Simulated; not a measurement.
# Magnetic state of SrCuO2 from several starts

Aim: find out whether SrCuO2 carries moments, and which collinear order costs least.

Program: an electronic-structure code. Level of theory: PBEsol with U = 6 eV on Cu d; plane-wave spin-polarised DFT, collinear, default PAW files, self-consistent single point. Results are calculated unless marked as measured.

Report form: the programs' logs are mostly left out.

## Step 1: The structure

It takes space group Cmcm (No. 63, orthorhombic). The conventional cell has a = 3.577 Å, b = 16.342 Å, c = 3.918 Å, α = 90.00°, β = 90.00°, γ = 90.00°. Sr has 7 O at 2.27 to 2.68 Å nearest. Nearest to Cu lie 4 O at 1.94 to 1.96 Å. O has 3 Cu at 1.96 Å and 2 Sr at 2.68 Å nearest. Nearest to O lie 1 Cu at 1.94 Å and 5 Sr at 2.27 to 2.65 Å. Farther neighbours and most contacts between anions are not listed.

## Step 2: Order 1, typed as ferro ++

The density is converged from the given moments; the state reached depends on that start.

All moments start parallel, the simplest order.

File input.yaml:

```yaml
crystal:
  lattice:
    - [1.7885, -8.171, 0.0]
    - [1.7885, 8.171, 0.0]
    - [0.0, 0.0, 3.9182]
  atoms:
    - { symbol: Sr, position: [0.68, 0.32, 0.25] }
    - { symbol: Sr, position: [0.32, 0.68, 0.75] }
    - { symbol: Cu, position: [0.938, 0.062, 0.25], spin: 1.0 }
    - { symbol: Cu, position: [0.062, 0.938, 0.75], spin: 1.0 }
    - { symbol: O, position: [0.058, 0.942, 0.25] }
    - { symbol: O, position: [0.942, 0.058, 0.75] }
    - { symbol: O, position: [0.819, 0.181, 0.25] }
    - { symbol: O, position: [0.181, 0.819, 0.75] }
magnetization:
  spin_polarized: true
kpoints:
  mp_grid: { grid: [6, 6, 6] }
hamiltonian:
  xc: pbesol
  hubbard:
    sites: [{ species: Cu, l: d, u_eff: 6.0 }]
    projectors: ortho-atomic
scf:
  occupations: { method: fermi_dirac, width: 0.1 }
checkpoint:
  write: ground.run
  compress: false
  write_wavefunctions: false
  write_every: 100000
```

Run with:

```sh
$ dft run input.yaml --threads 4 --pin off --max-ram 15360MiB --backend cpu --events-out ev --progress --plain --runs-dir out
```

The job ended after 15 s (4 threads of Arm Neoverse V2, shared host; peak memory 0.8 GiB; 57 s of CPU time).

The site moment vanishes on all atoms.

The run ends non-magnetic by the rule used here (no moment over 0.15 μB; the largest is 0.000).

## Step 3: Run 2 (antiferro +−)

Opposed moments come next; the k mesh has the same density, so that energies compare.

input.yaml, as its differences from that of step 2:

```diff
@@ -9,3 +9,3 @@
     - { symbol: Cu, position: [0.938, 0.062, 0.25], spin: 1.0 }
-    - { symbol: Cu, position: [0.062, 0.938, 0.75], spin: 1.0 }
+    - { symbol: Cu, position: [0.062, 0.938, 0.75], spin: -1.0 }
     - { symbol: O, position: [0.058, 0.942, 0.25] }
```

The job ended after 31 s (4 threads; peak memory 0.77 GiB; 2 min of CPU time).

The site moment vanishes on all atoms.

The run ends non-magnetic by the rule used here (no moment over 0.15 μB; the largest is 0.000).

## Step 4: Order 3, typed as antiferro q=(0,0,1/2) +−+−

Wavevectors q are in fractions of the reciprocal vectors of the first cell as typed.

This order needs a doubled cell of 16 atoms.

input.yaml, the sections that differ from step 3:

```yaml
crystal:
  lattice:
    - [1.7885, -8.171, 0.0]
    - [1.7885, 8.171, 0.0]
    - [0.0, 0.0, 7.8364]
  atoms:
    - { symbol: Sr, position: [0.68, 0.32, 0.125] }
    - { symbol: Sr, position: [0.68, 0.32, 0.625] }
    - { symbol: Sr, position: [0.32, 0.68, 0.375] }
    - { symbol: Sr, position: [0.32, 0.68, 0.875] }
    - { symbol: Cu, position: [0.938, 0.062, 0.125], spin: 1.0 }
    - { symbol: Cu, position: [0.938, 0.062, 0.625], spin: -1.0 }
    - { symbol: Cu, position: [0.062, 0.938, 0.375], spin: 1.0 }
    - { symbol: Cu, position: [0.062, 0.938, 0.875], spin: -1.0 }
    - { symbol: O, position: [0.058, 0.942, 0.125] }
    - { symbol: O, position: [0.058, 0.942, 0.625] }
    - { symbol: O, position: [0.942, 0.058, 0.375] }
    - { symbol: O, position: [0.942, 0.058, 0.875] }
    - { symbol: O, position: [0.819, 0.181, 0.125] }
    - { symbol: O, position: [0.819, 0.181, 0.625] }
    - { symbol: O, position: [0.181, 0.819, 0.375] }
    - { symbol: O, position: [0.181, 0.819, 0.875] }
kpoints:
  mp_grid: { grid: [6, 6, 3] }
# magnetization, hamiltonian, scf, checkpoint: as in step 3
```

The job ended after 23 s (4 threads; peak memory 1.6 GiB).

Site moment by atom:

```
atom  site moment (μB)
 Sr1             0.004
 Sr2            -0.004
 Sr3             0.004
 Sr4            -0.004
 Cu5             0.493
 Cu6            -0.493
 Cu7             0.493
 Cu8            -0.493
  O9             0.078
 O10            -0.078
 O11             0.078
 O12            -0.078
 O13             0.066
 O14            -0.066
 O15             0.066
 O16            -0.066
```

The run ends antiferromagnetic, with moments up to 0.493 μB, 30.1 meV an atom below the first run in free energy.

## Step 5: Start 4: antiferro q=(0,1/2,1/2) +−+−

A self-consistent run from these starting moments shows which magnetic state they lead to.

To compare like with like, the orbital state of the lowest run so far is carried over.

The cell is doubled to 16 atoms to hold this order.

This run holds the same structure in another cell (b 8.364 → 16.729 Å, c 7.836 → 9.237 Å, α 90.0 → 25.1°, β 90.0 → 145.4°).

File input.yaml:

```yaml
crystal:
  lattice:
    - [1.7885, -8.171, 0.0]
    - [3.577, 16.342, 0.0]
    - [1.7885, 8.171, 3.9182]
  atoms:
    - { symbol: Sr, position: [0.68, 0.035, 0.25] }
    - { symbol: Sr, position: [0.68, 0.535, 0.25] }
    - { symbol: Sr, position: [0.32, 0.965, 0.75] }
    - { symbol: Sr, position: [0.32, 0.465, 0.75] }
    - { symbol: Cu, position: [0.938, 0.906, 0.25], spin: 1.0 }
    - { symbol: Cu, position: [0.938, 0.406, 0.25], spin: -1.0 }
    - { symbol: Cu, position: [0.062, 0.094, 0.75], spin: 1.0 }
    - { symbol: Cu, position: [0.062, 0.594, 0.75], spin: -1.0 }
    - { symbol: O, position: [0.058, 0.346, 0.25] }
    - { symbol: O, position: [0.058, 0.846, 0.25] }
    - { symbol: O, position: [0.942, 0.654, 0.75] }
    - { symbol: O, position: [0.942, 0.154, 0.75] }
    - { symbol: O, position: [0.819, 0.9655, 0.25] }
    - { symbol: O, position: [0.819, 0.4655, 0.25] }
    - { symbol: O, position: [0.181, 0.0345, 0.75] }
    - { symbol: O, position: [0.181, 0.5345, 0.75] }
magnetization:
  spin_polarized: true
kpoints:
  mp_grid: { grid: [6, 3, 6] }
hamiltonian:
  xc: pbesol
  hubbard:
    occupation_matrices:
      a2_more:
        matrix:
          - [0.9755, 0.0, 0.0, -0.0034, 0.0]
          - [0.0, 0.998, 0.0, 0.0, 0.0]
          - [0.0, 0.0, 0.9974, 0.0, 0.0]
          - [-0.0034, 0.0, 0.0, 0.9769, 0.0]
          - [0.0, 0.0, 0.0, 0.0, 0.9977]
      a2_less:
        matrix:
          - [0.6411, 0.0, 0.0002, -0.1981, 0.0]
          - [0.0, 0.998, 0.0, 0.0, 0.0]
          - [0.0002, 0.0, 0.9975, 0.0, 0.0]
          - [-0.1981, 0.0, 0.0, 0.8599, 0.0]
          - [0.0, 0.0, 0.0, 0.0, 0.9976]
      a3_more:
        matrix:
          - [0.9755, 0.0, 0.0, -0.0034, 0.0]
          - [0.0, 0.998, 0.0, 0.0, 0.0]
          - [0.0, 0.0, 0.9974, 0.0, 0.0]
          - [-0.0034, 0.0, 0.0, 0.9769, 0.0]
          - [0.0, 0.0, 0.0, 0.0, 0.9977]
      a3_less:
        matrix:
          - [0.6411, 0.0, 0.0002, -0.1981, 0.0]
          - [0.0, 0.998, 0.0, 0.0, 0.0]
          - [0.0002, 0.0, 0.9975, 0.0, 0.0]
          - [-0.1981, 0.0, 0.0, 0.8599, 0.0]
          - [0.0, 0.0, 0.0, 0.0, 0.9976]
    sites:
      - { site: 4, l: d, u_eff: 6.0, starting_ns: [{ spin: up, occupation_matrix: a2_more }, { spin: down, occupation_matrix: a2_less }] }
      - { site: 5, l: d, u_eff: 6.0, starting_ns: [{ spin: up, occupation_matrix: a2_less }, { spin: down, occupation_matrix: a2_more }] }
      - { site: 6, l: d, u_eff: 6.0, starting_ns: [{ spin: up, occupation_matrix: a3_more }, { spin: down, occupation_matrix: a3_less }] }
      - { site: 7, l: d, u_eff: 6.0, starting_ns: [{ spin: up, occupation_matrix: a3_less }, { spin: down, occupation_matrix: a3_more }] }
    projectors: ortho-atomic
scf:
  occupations: { method: fermi_dirac, width: 0.1 }
  lower_state_search: "off"
checkpoint:
  write: ground.run
  compress: false
  write_wavefunctions: false
  write_every: 100000
```

It took 43 s on 4 threads; peak memory 2.1 GiB.

The run ends antiferromagnetic, with moments up to 0.493 μB, 30.1 meV an atom below the first run in free energy.

## Step 6: Order 5, typed as antiferro q=(0,1/2,0) +−+−

The shells start from the occupation matrices of the lowest run so far, in the hope that the orders share one orbital state.

The cell is doubled to 16 atoms to hold this order.

This run holds the same structure in another cell (c 9.237 → 3.918 Å, α 25.1 → 90.0°, β 145.4 → 90.0°).

File input.yaml:

```yaml
crystal:
  lattice:
    - [1.7885, -8.171, 0.0]
    - [3.577, 16.342, 0.0]
    - [0.0, 0.0, 3.9182]
  atoms:
    - { symbol: Sr, position: [0.68, 0.16, 0.25] }
    - { symbol: Sr, position: [0.68, 0.66, 0.25] }
    - { symbol: Sr, position: [0.32, 0.34, 0.75] }
    - { symbol: Sr, position: [0.32, 0.84, 0.75] }
    - { symbol: Cu, position: [0.938, 0.031, 0.25], spin: 1.0 }
    - { symbol: Cu, position: [0.938, 0.531, 0.25], spin: -1.0 }
    - { symbol: Cu, position: [0.062, 0.469, 0.75], spin: 1.0 }
    - { symbol: Cu, position: [0.062, 0.969, 0.75], spin: -1.0 }
    - { symbol: O, position: [0.058, 0.471, 0.25] }
    - { symbol: O, position: [0.058, 0.971, 0.25] }
    - { symbol: O, position: [0.942, 0.029, 0.75] }
    - { symbol: O, position: [0.942, 0.529, 0.75] }
    - { symbol: O, position: [0.819, 0.0905, 0.25] }
    - { symbol: O, position: [0.819, 0.5905, 0.25] }
    - { symbol: O, position: [0.181, 0.4095, 0.75] }
    - { symbol: O, position: [0.181, 0.9095, 0.75] }
magnetization:
  spin_polarized: true
kpoints:
  mp_grid: { grid: [6, 3, 6] }
hamiltonian:
  xc: pbesol
  hubbard:
    occupation_matrices:
      a2_more:
        matrix:
          - [0.9755, 0.0, 0.0, -0.0034, 0.0]
          - [0.0, 0.998, 0.0, 0.0, 0.0]
          - [0.0, 0.0, 0.9974, 0.0, 0.0]
          - [-0.0034, 0.0, 0.0, 0.9771, 0.0]
          - [0.0, 0.0, 0.0, 0.0, 0.9977]
      a2_less:
        matrix:
          - [0.641, 0.0, -0.0002, -0.198, 0.0]
          - [0.0, 0.998, 0.0, 0.0, 0.0]
          - [-0.0002, 0.0, 0.9975, -0.0001, 0.0]
          - [-0.198, 0.0, -0.0001, 0.8598, 0.0]
          - [0.0, 0.0, 0.0, 0.0, 0.9977]
      a3_more:
        matrix:
          - [0.9755, 0.0, 0.0, -0.0034, 0.0]
          - [0.0, 0.998, 0.0, 0.0, 0.0]
          - [0.0, 0.0, 0.9974, 0.0, 0.0]
          - [-0.0034, 0.0, 0.0, 0.9771, 0.0]
          - [0.0, 0.0, 0.0, 0.0, 0.9977]
      a3_less:
        matrix:
          - [0.641, 0.0, -0.0002, -0.198, 0.0]
          - [0.0, 0.998, 0.0, 0.0, 0.0]
          - [-0.0002, 0.0, 0.9975, -0.0001, 0.0]
          - [-0.198, 0.0, -0.0001, 0.8598, 0.0]
          - [0.0, 0.0, 0.0, 0.0, 0.9977]
    sites:
      - { site: 4, l: d, u_eff: 6.0, starting_ns: [{ spin: up, occupation_matrix: a2_more }, { spin: down, occupation_matrix: a2_less }] }
      - { site: 5, l: d, u_eff: 6.0, starting_ns: [{ spin: up, occupation_matrix: a2_less }, { spin: down, occupation_matrix: a2_more }] }
      - { site: 6, l: d, u_eff: 6.0, starting_ns: [{ spin: up, occupation_matrix: a3_more }, { spin: down, occupation_matrix: a3_less }] }
      - { site: 7, l: d, u_eff: 6.0, starting_ns: [{ spin: up, occupation_matrix: a3_less }, { spin: down, occupation_matrix: a3_more }] }
    projectors: ortho-atomic
scf:
  occupations: { method: fermi_dirac, width: 0.1 }
  lower_state_search: "off"
checkpoint:
  write: ground.run
  compress: false
  write_wavefunctions: false
  write_every: 100000
```

The job ended after 38 s (4 threads; peak memory 2.1 GiB).

The run ends antiferromagnetic, with moments up to 0.409 μB, 8.12 meV an atom above the first run in free energy.

## Step 7: Order 6, typed as antiferro q=(0,1/2,0) +−−+

To compare like with like, the orbital state of the lowest run so far is carried over.

The cell is doubled to 16 atoms to hold this order.

input.yaml, as its differences from that of step 6:

```diff
@@ -12,4 +12,4 @@
     - { symbol: Cu, position: [0.938, 0.531, 0.25], spin: -1.0 }
-    - { symbol: Cu, position: [0.062, 0.469, 0.75], spin: 1.0 }
-    - { symbol: Cu, position: [0.062, 0.969, 0.75], spin: -1.0 }
+    - { symbol: Cu, position: [0.062, 0.469, 0.75], spin: -1.0 }
+    - { symbol: Cu, position: [0.062, 0.969, 0.75], spin: 1.0 }
     - { symbol: O, position: [0.058, 0.471, 0.25] }
@@ -61,4 +61,4 @@
       - { site: 5, l: d, u_eff: 6.0, starting_ns: [{ spin: up, occupation_matrix: a2_less }, { spin: down, occupation_matrix: a2_more }] }
-      - { site: 6, l: d, u_eff: 6.0, starting_ns: [{ spin: up, occupation_matrix: a3_more }, { spin: down, occupation_matrix: a3_less }] }
-      - { site: 7, l: d, u_eff: 6.0, starting_ns: [{ spin: up, occupation_matrix: a3_less }, { spin: down, occupation_matrix: a3_more }] }
+      - { site: 6, l: d, u_eff: 6.0, starting_ns: [{ spin: up, occupation_matrix: a3_less }, { spin: down, occupation_matrix: a3_more }] }
+      - { site: 7, l: d, u_eff: 6.0, starting_ns: [{ spin: up, occupation_matrix: a3_more }, { spin: down, occupation_matrix: a3_less }] }
     projectors: ortho-atomic
```

The job ended after 37 s (4 threads; peak memory 2.1 GiB).

The run ends antiferromagnetic, with moments up to 0.403 μB, 6.88 meV an atom above the first run in free energy.

[end of part 1 of 2]

[Logs and program files are shortened in this print: banners, set-up blocks, solver, clock and traceback lines can be left out without a mark of their own.]

[Logs are printed without paths, hosts, clocks, repeated set-up lines and the standing remarks that a program may print on its own settings, such as how far it seeks lower states.]

[Hosts, paths, dates, database ids (printed as entryN), source tags and the programs' standing remarks are cut or masked in the printed files.]

[Where a cell is said to come from a database of computed structures, the database is the Materials Project.]
